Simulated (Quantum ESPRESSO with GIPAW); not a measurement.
# Solid-state NMR of KZnF3 by GIPAW

Wanted: NMR shieldings for each site of KZnF3.

Main program and level: Quantum ESPRESSO with GIPAW 8.0dev (patched build); DFT, PBE, plane-wave PAW (pslibrary 1.0.0 recipes), scalar-relativistic, GIPAW; a patched development version of the program.

## (1) The starting structure

The structure is cubic, space group Pm-3m (No. 221). The conventional cell has a = 4.050 Å, b = 4.050 Å, c = 4.050 Å, α = 90.00°, β = 90.00°, γ = 90.00°. Nearest to Zn lie 6 F at 2.02 Å. Nearest to K lie 12 F at 2.86 Å. Nearest to F lie 2 Zn at 2.02 Å and 4 K at 2.86 Å. Farther neighbours and most contacts between anions are not listed.

As a file:

```cif
data_structure
_symmetry_space_group_name_H-M 'Pm-3m'
_symmetry_Int_Tables_number 221
_cell_length_a 4.0500
_cell_length_b 4.0500
_cell_length_c 4.0500
_cell_angle_alpha 90.000
_cell_angle_beta 90.000
_cell_angle_gamma 90.000
_cell_volume 66.43
loop_
_atom_site_label
_atom_site_type_symbol
_atom_site_symmetry_multiplicity
_atom_site_Wyckoff_symbol
_atom_site_fract_x
_atom_site_fract_y
_atom_site_fract_z
_atom_site_occupancy
Zn1 Zn 1 b 0.50000 0.50000 0.50000 1
K1 K 1 a 0.00000 0.00000 0.00000 1
F1 F 3 c 0.50000 0.00000 0.50000 1
```

The cell is an entry of the Crystallography Open Database; it need not be the form that is stable at ambient conditions.

A relaxation of the atoms beforehand (Quantum ESPRESSO with GIPAW) moved none by more than 0.003 Å.

## (2) The SCF step

The shielding is a linear response of the occupied states, which this run provides. It is converged far beyond what an energy needs, since the response uses the wavefunctions themselves. No empty states are asked for: the response is solved without them. The mesh has a spacing of 0.32 Å⁻¹ at most. The PAW files were made with ld1.x from the pslibrary 1.0.0 recipes, with GIPAW reconstruction switched on (the recipe of F slightly mended, as the packaged one fails to give a sound file).

Input file scf.in:

```
&control
  calculation = 'scf'
  prefix = 'x'
  outdir = './tmp/'
  pseudo_dir = './'
/
&system
  ibrav = 0
  nat = 5
  ntyp = 3
  ecutwfc = 55
  ecutrho = 330
  nbnd = 21
/
&electrons
  conv_thr = 1.0d-10
  mixing_beta = 0.7
  electron_maxstep = 100
/
ATOMIC_SPECIES
  Zn 65.380 Zn.pbe-dn-kjpaw_psl.1.0.0-gipaw.UPF
  K 39.098 K.pbe-spn-kjpaw_psl.1.0.0-gipaw.UPF
  F 18.998 F.pbe-n-kjpaw_psl.1.0.0-gipaw.UPF
CELL_PARAMETERS angstrom
  4.05000000 0.00000000 0.00000000
  0.00000000 4.05000000 0.00000000
  0.00000000 0.00000000 4.05000000
ATOMIC_POSITIONS crystal
  Zn 0.50000000 0.50000000 0.50000000
  K 0.00000000 0.00000000 0.00000000
  F 0.50000000 0.00000000 0.50000000
  F 0.00000000 0.50000000 0.50000000
  F 0.50000000 0.50000000 0.00000000
K_POINTS automatic
  5 5 5 0 0 0
```

Launch:

```
mpirun -np 4 pw.x -nk 4 -in scf.in > scf.out
```

Output:

```text
using ibrav=0 with symmetry is DISCOURAGED, use correct ibrav instead

     bravais-lattice index     =            0
     lattice parameter (alat)  =       7.6534  a.u.
     unit-cell volume          =     448.2927 (a.u.)^3
     number of atoms/cell      =            5
     number of atomic types    =            3
     number of electrons       =        42.00
     number of Kohn-Sham states=           21
     kinetic-energy cutoff     =      55.0000  Ry
     charge density cutoff     =     330.0000  Ry
     scf convergence threshold =      1.0E-10
     mixing beta               =       0.7000
     number of iterations used =            8  plain     mixing
     Exchange-correlation= SLA-PW-PBX-PBC
                           (   1   4   3   4   0   0   0)
[...]
Zn               12.00    65.38000     Zn( 1.00)
     K                 9.00    39.09800     K ( 1.00)
     F                 7.00    18.99800     F ( 1.00)

     48 Sym. Ops., with inversion, found
[...]
number of k points=    10
[...]
Dense  grid:    45385 G-vectors     FFT dimensions: (  45,  45,  45)

     Smooth grid:    24837 G-vectors     FFT dimensions: (  40,  40,  40)

     Check: negative core charge=   -0.000002

     Initial potential from superposition of free atoms

     starting charge      41.9775, renormalised to      42.0000
     Starting wfcs are   29 randomized atomic wfcs

     Self-consistent Calculation

     iteration #  1     ecut=    55.00 Ry     beta= 0.70
     Davidson diagonalization with overlap
     ethr =  1.00E-02,  avg # of iterations =  1.6

     total energy              =    -535.05743766 Ry
     estimated scf accuracy    <       0.47922410 Ry

     iteration #  2     ecut=    55.00 Ry     beta= 0.70
     Davidson diagonalization with overlap
     ethr =  1.14E-03,  avg # of iterations =  3.2

     total energy              =    -535.20016291 Ry
     estimated scf accuracy    <       0.42621282 Ry

     iteration #  3     ecut=    55.00 Ry     beta= 0.70
     Davidson diagonalization with overlap
     ethr =  1.01E-03,  avg # of iterations =  2.0

     total energy              =    -535.27935011 Ry
     estimated scf accuracy    <       0.00354923 Ry

[...]
total energy              =    -535.28209069 Ry
[...]
iteration # 11     ecut=    55.00 Ry     beta= 0.70
     Davidson diagonalization with overlap
     ethr =  9.56E-13,  avg # of iterations =  5.5

     total energy              =    -535.28209069 Ry
     estimated scf accuracy    <          1.1E-09 Ry

     iteration # 12     ecut=    55.00 Ry     beta= 0.70
     Davidson diagonalization with overlap
     ethr =  9.56E-13,  avg # of iterations =  3.6

     End of self-consistent calculation
     [one-electron energies left out]

!    total energy              =    -535.28209069 Ry
     total all-electron energy =     -5396.156035 Ry
     estimated scf accuracy    <          2.2E-13 Ry

     The total energy is the sum of the following terms:
     one-electron contribution =    -160.84867999 Ry
     hartree contribution      =     115.52473383 Ry
     xc contribution           =     -87.62204153 Ry
     ewald contribution        =    -218.00757669 Ry
     one-center paw contrib.   =    -184.32852632 Ry

     convergence has been achieved in  12 iterations
[...]
JOB DONE.
```

Elapsed: 14 s, on 4 MPI ranks of Arm Neoverse V1, shared host; peak memory 0.63 GiB; 57 s of CPU time.

It converged in 12 cycles to an estimated accuracy of 2e-13 Ry, on 10 irreducible k-points.

## (3) Magnetic response

The job finds the current that a weak uniform field induces (applied as a long wave, q_gipaw) and the field that this current makes at each nucleus. On atoms with p or d valence electrons much of the paramagnetic part arises close to the nucleus, where the PAW partial waves rebuild the true states. pawproj makes the reconstruction use the PAW data sets' own projectors.

Input file nmr.in:

```
&inputgipaw
  job = 'nmr'
  prefix = 'x'
  tmp_dir = './tmp/'
  restart_mode = 'from_scratch'
  verbosity = 'low'
  q_gipaw = 0.01
  spline_ps = .true.
  conv_threshold = 1.0d-11
  use_nmr_macroscopic_shape = .false.
  pawproj(1) = .true.
  pawproj(2) = .true.
  pawproj(3) = .true.
/
```

Launch:

```
mpirun -np 4 gipaw.x -in nmr.in > nmr.out
```

Output:

```text
[banner, memory and clock lines left out]
[a note of our patched build left out]

     Parallelizing q-star over 1 images

     IMPORTANT: XC functional enforced from input :
     Exchange-correlation= PBE
                           (   1   4   3   4   0   0   0)
     Any further DFT definition will be discarded
     Please, verify this is what you really want

     Check: negative core charge=   -0.000002
[...]
projs nearly linearly dependent: l=0  n1,n2= 1, 2  s=  0.99585241
[...]
alpha_pv=     53.7542 eV

     spline_ps is .false., expect some extrapolation errors

     q-space interpolation up to    66.00 Rydberg

     GIPAW job: nmr
     NMR macroscopic correction: no
[...]
Computing the magnetic susceptibility     isolve=0    ethr=  0.1000E-10
     Starting from scratch
     k-point #    1 of    10      pool #  1    cpu time:       1.3
[...]
End of magnetic susceptibility calculation

     f-sum rule (1st term):
           -32.3686          0.0000          0.0000
             0.0000        -32.3686          0.0000
             0.0000          0.0000        -32.3686

     f-sum rule (2nd term):
            -1.2056          0.0000          0.0000
             0.0000         -1.2056          0.0000
             0.0000          0.0000         -1.2056

     f-sum rule (should be   -33.5656):
           -33.5742          0.0000          0.0000
             0.0000        -33.5742          0.0000
             0.0000          0.0000        -33.5742

[... susceptibilities left out ...]
     Contributions to the NMR chemical shifts: -------------------------------

     Macroscopic shape contribution in ppm:                    0.00
             0.0000          0.0000          0.0000
             0.0000          0.0000          0.0000
             0.0000          0.0000          0.0000

     Core contribution in ppm:

     Atom  1  Zn  pos: (  0.500000  0.500000  0.500000)  core sigma:        2275.73
     Atom  2  K   pos: (  0.000000  0.000000  0.000000)  core sigma:        1193.41
     Atom  3  F   pos: (  0.500000  0.000000  0.500000)  core sigma:         306.42
     Atom  4  F   pos: (  0.000000  0.500000  0.500000)  core sigma:         306.42
     Atom  5  F   pos: (  0.500000  0.500000  0.000000)  core sigma:         306.42

     Bare contribution in ppm:

     Atom  1  Zn  pos: (  0.500000  0.500000  0.500000)  bare sigma:          38.19
[...]
Atom  2  K   pos: (  0.000000  0.000000  0.000000)  bare sigma:         119.92
[...]
Atom  3  F   pos: (  0.500000  0.000000  0.500000)  bare sigma:          95.57
[...]
Atom  4  F   pos: (  0.000000  0.500000  0.500000)  bare sigma:          95.57
[...]
Atom  5  F   pos: (  0.500000  0.500000  0.000000)  bare sigma:          95.57
[...]
Diamagnetic contribution in ppm:

     Atom  1  Zn  pos: (  0.500000  0.500000  0.500000)  dia sigma:         216.07
[...]
Atom  2  K   pos: (  0.000000  0.000000  0.000000)  dia sigma:          -4.06
[...]
Atom  3  F   pos: (  0.500000  0.000000  0.500000)  dia sigma:          43.00
[...]
Atom  4  F   pos: (  0.000000  0.500000  0.500000)  dia sigma:          43.00
[...]
Atom  5  F   pos: (  0.500000  0.500000  0.000000)  dia sigma:          43.00
[...]
Paramagnetic contribution in ppm:

     Atom  1  Zn  pos: (  0.500000  0.500000  0.500000)  para sigma:         957.60
[...]
Atom  2  K   pos: (  0.000000  0.000000  0.000000)  para sigma:        -215.35
[...]
Atom  3  F   pos: (  0.500000  0.000000  0.500000)  para sigma:         207.88
[...]
Atom  4  F   pos: (  0.000000  0.500000  0.500000)  para sigma:         207.88
[...]
Atom  5  F   pos: (  0.500000  0.500000  0.000000)  para sigma:         207.88
[...]
Paramagnetic US occ-occ contribution in ppm:

     Atom  1  Zn  pos: (  0.500000  0.500000  0.500000)  para_oo sigma:          -9.06
[...]
Atom  2  K   pos: (  0.000000  0.000000  0.000000)  para_oo sigma:          -0.90
[...]
Atom  3  F   pos: (  0.500000  0.000000  0.500000)  para_oo sigma:          -1.25
[...]
Atom  4  F   pos: (  0.000000  0.500000  0.500000)  para_oo sigma:          -1.25
[...]
Atom  5  F   pos: (  0.500000  0.500000  0.000000)  para_oo sigma:          -1.25
[...]
Paramagnetic US L_R Q_R contribution in ppm:

     Atom  1  Zn  pos: (  0.500000  0.500000  0.500000)  para_lq sigma:       -1675.11
[...]
Atom  2  K   pos: (  0.000000  0.000000  0.000000)  para_lq sigma:         104.00
[...]
Atom  3  F   pos: (  0.500000  0.000000  0.500000)  para_lq sigma:        -320.60
[...]
Atom  4  F   pos: (  0.000000  0.500000  0.500000)  para_lq sigma:        -320.60
[...]
Atom  5  F   pos: (  0.500000  0.500000  0.000000)  para_lq sigma:        -320.60
[...]
Total NMR chemical shifts in ppm: ---------------------------------------
     (adopting the Simpson convention for anisotropy and asymmetry)-----------

     Atom  1  Zn  pos: (  0.500000  0.500000  0.500000)  Total sigma:        1803.40
          1803.4022         -0.0000          0.0000
            -0.0000       1803.4022         -0.0000
            -0.0000          0.0000       1803.4022

     Zn      1    anisotropy:      0.00    eta:    0.0000
[...]
Atom  2  K   pos: (  0.000000  0.000000  0.000000)  Total sigma:        1197.02
          1197.0232          0.0000          0.0000
             0.0000       1197.0232          0.0000
             0.0000          0.0000       1197.0232

     K       2    anisotropy:      0.00    eta:    0.0000
[...]
Atom  3  F   pos: (  0.500000  0.000000  0.500000)  Total sigma:         331.03
           320.1292          0.0000         -0.0000
            -0.0000        352.8181          0.0000
             0.0000          0.0000        320.1292

     F       3    anisotropy:     32.69    eta:    0.0000
[...]
Atom  4  F   pos: (  0.000000  0.500000  0.500000)  Total sigma:         331.03
[... its tensor is left out ...]
     Atom  5  F   pos: (  0.500000  0.500000  0.000000)  Total sigma:         331.03
[... its tensor is left out ...]
```

Elapsed: 80 s, on 4 MPI ranks; peak memory 0.35 GiB.

The f-sum rule is met to 0.0086 of 33.6 (0.03 %). Converged shieldings require that this miss be small, but a small miss does not prove them.

From the symmetric part of each tensor, with principal values σ11 ≤ σ22 ≤ σ33: σ_iso is their mean, the span is σ33 − σ11 and the skew 3(σ_iso − σ22)/span. (gipaw.x prints an anisotropy in another convention.)

```tsv
site	atom no.	atoms in cell	σ_iso (ppm)	span (ppm)	skew
Zn	1	1	1803	0	-
K	2	1	1197.0	0.0	-
F	3	3	331.0	32.7	1.00
```

The macroscopic shape term is switched off. For a spherical sample the valence susceptibility of this run would add about 9 ppm to every site, a rough estimate, since the susceptibility converges slowly and lacks part of the PAW terms. Differences within the crystal don't depend on it, but shieldings of different compounds can't be compared to better than a few ppm without it.

Zn and K sit on cubic site symmetry, where the tensor must be isotropic. An axis of order three or more runs through F, so two principal values coincide and the skew is ±1. In this run the largest span is that of F (site symmetry 4/mmm), with principal values 320.1, 320.1 and 352.8 ppm.

How the isotropic values are made up (ppm). The core part is that of the free atom's core; bare is the current of the smooth valence states; the last two are what the PAW spheres add to the diamagnetic and the paramagnetic current:

```tsv
site	core	bare	reconstruction, dia	reconstruction, para
Zn	2275.7	38.2	216.1	-726.6
K	1193.4	119.9	-4.1	-112.2
F	306.4	95.6	43.0	-114.0
```

## (4) Sites, surroundings and shifts

A shielding is counted from the bare nucleus and a shift from a reference compound, with the opposite sign. A fitted line does better than one reference, as its slope takes up part of the functional's error.

Reference lines, from the same functional and files: 19F: δ = (115.5 − σ) / 1.179, zero at CFCl3, fitted to 7 measured values, from BaF2, CdF2, KF, LiF, MgF2, NaF and ZnF2, with a scatter of 6.5 ppm r.m.s. (CaF2 fall off this line, as semilocal functionals put their cations' empty d or f shells too low, and are left out), on σ without the shape term. Kinds of site that fitted badly were split off after the misses were seen, so the scatter is that of the points kept.

Covalently bonded atoms count as neighbours within 1.18 times the sum of their radii. Otherwise a cation's neighbours lie within 1.2 times its shortest bond (1.3 for large cations, each anion's radius taken off where they differ), and an anion's are the cations that count it.

```tsv
site	atom no.	atoms in cell	surroundings	bonds (Å)	δ_iso (ppm)
Zn	1	1	ZnF6	2.025	-
K	2	1	KF12	2.864	-
F	3	3	bound to Zn2K4	2.02 to 2.86	-182.8
```

Simulated spectrum, 19F MAS at 60 kHz, 18.8 T (753.5 MHz), lines broadened by 2 ppm; rigid lattice, with dipolar and J couplings left out: a single narrow line at -182.8 ppm.

## (5) Cost against result

Each row names what was changed: the other centring of the mesh tests the sampling; another mesh tests the sampling of the zone.

Changes of σ_iso (ppm) against the run above (PBE, cutoffs 55 and 330 Ry, mesh 5×5×5, 6.2 min). Times are CPU times of pw.x and gipaw.x together, on 4 MPI ranks of Arm Neoverse V1, shared host; on a shared host they are rough.

```tsv
run	CPU time	f-sum miss	Zn	K	F
mesh shifted	6.1 min	0.0086	+0.1	+0.0	+0.1
mesh 6×6×6	11 min	0.0086	+0.1	+0.0	+0.1
```

The largest move is +0.1 ppm, on Zn, from mesh shifted.

## (6) What came out

| Item | Value |
| --- | --- |
| 19F shift | -182.8 ppm |
| 39K shielding without shape term | 1197.0 ppm |
| 67Zn shielding without shape term | 1803 ppm |

What this shows: 19F has one site (bound to Zn2K4), with isotropic shift -182.8 ppm. Going to mesh 6×6×6 changes no isotropic shielding by more than 0.08 ppm, so the main run is converged in that respect. A higher cutoff was not carried through on these files. This build of gipaw.x prints that it is not audited and that its numbers are no references by themselves. It also reports spline_ps as false although the input sets it; why was not traced.

[Banner, clock, file and message-heading lines were taken out of the pw.x and gipaw.x logs.]

[Logs are printed without paths, hosts, clocks, repeated set-up lines and the standing remarks that a program may print on its own settings, such as how far it seeks lower states.]

[Hosts, paths, dates, database ids (printed as entryN), source tags and the programs' standing remarks are cut or masked in the printed files.]

[Where no reference line passes its bar on scatter, no shift is given, so a measured shift of this compound may stand uncompared.]
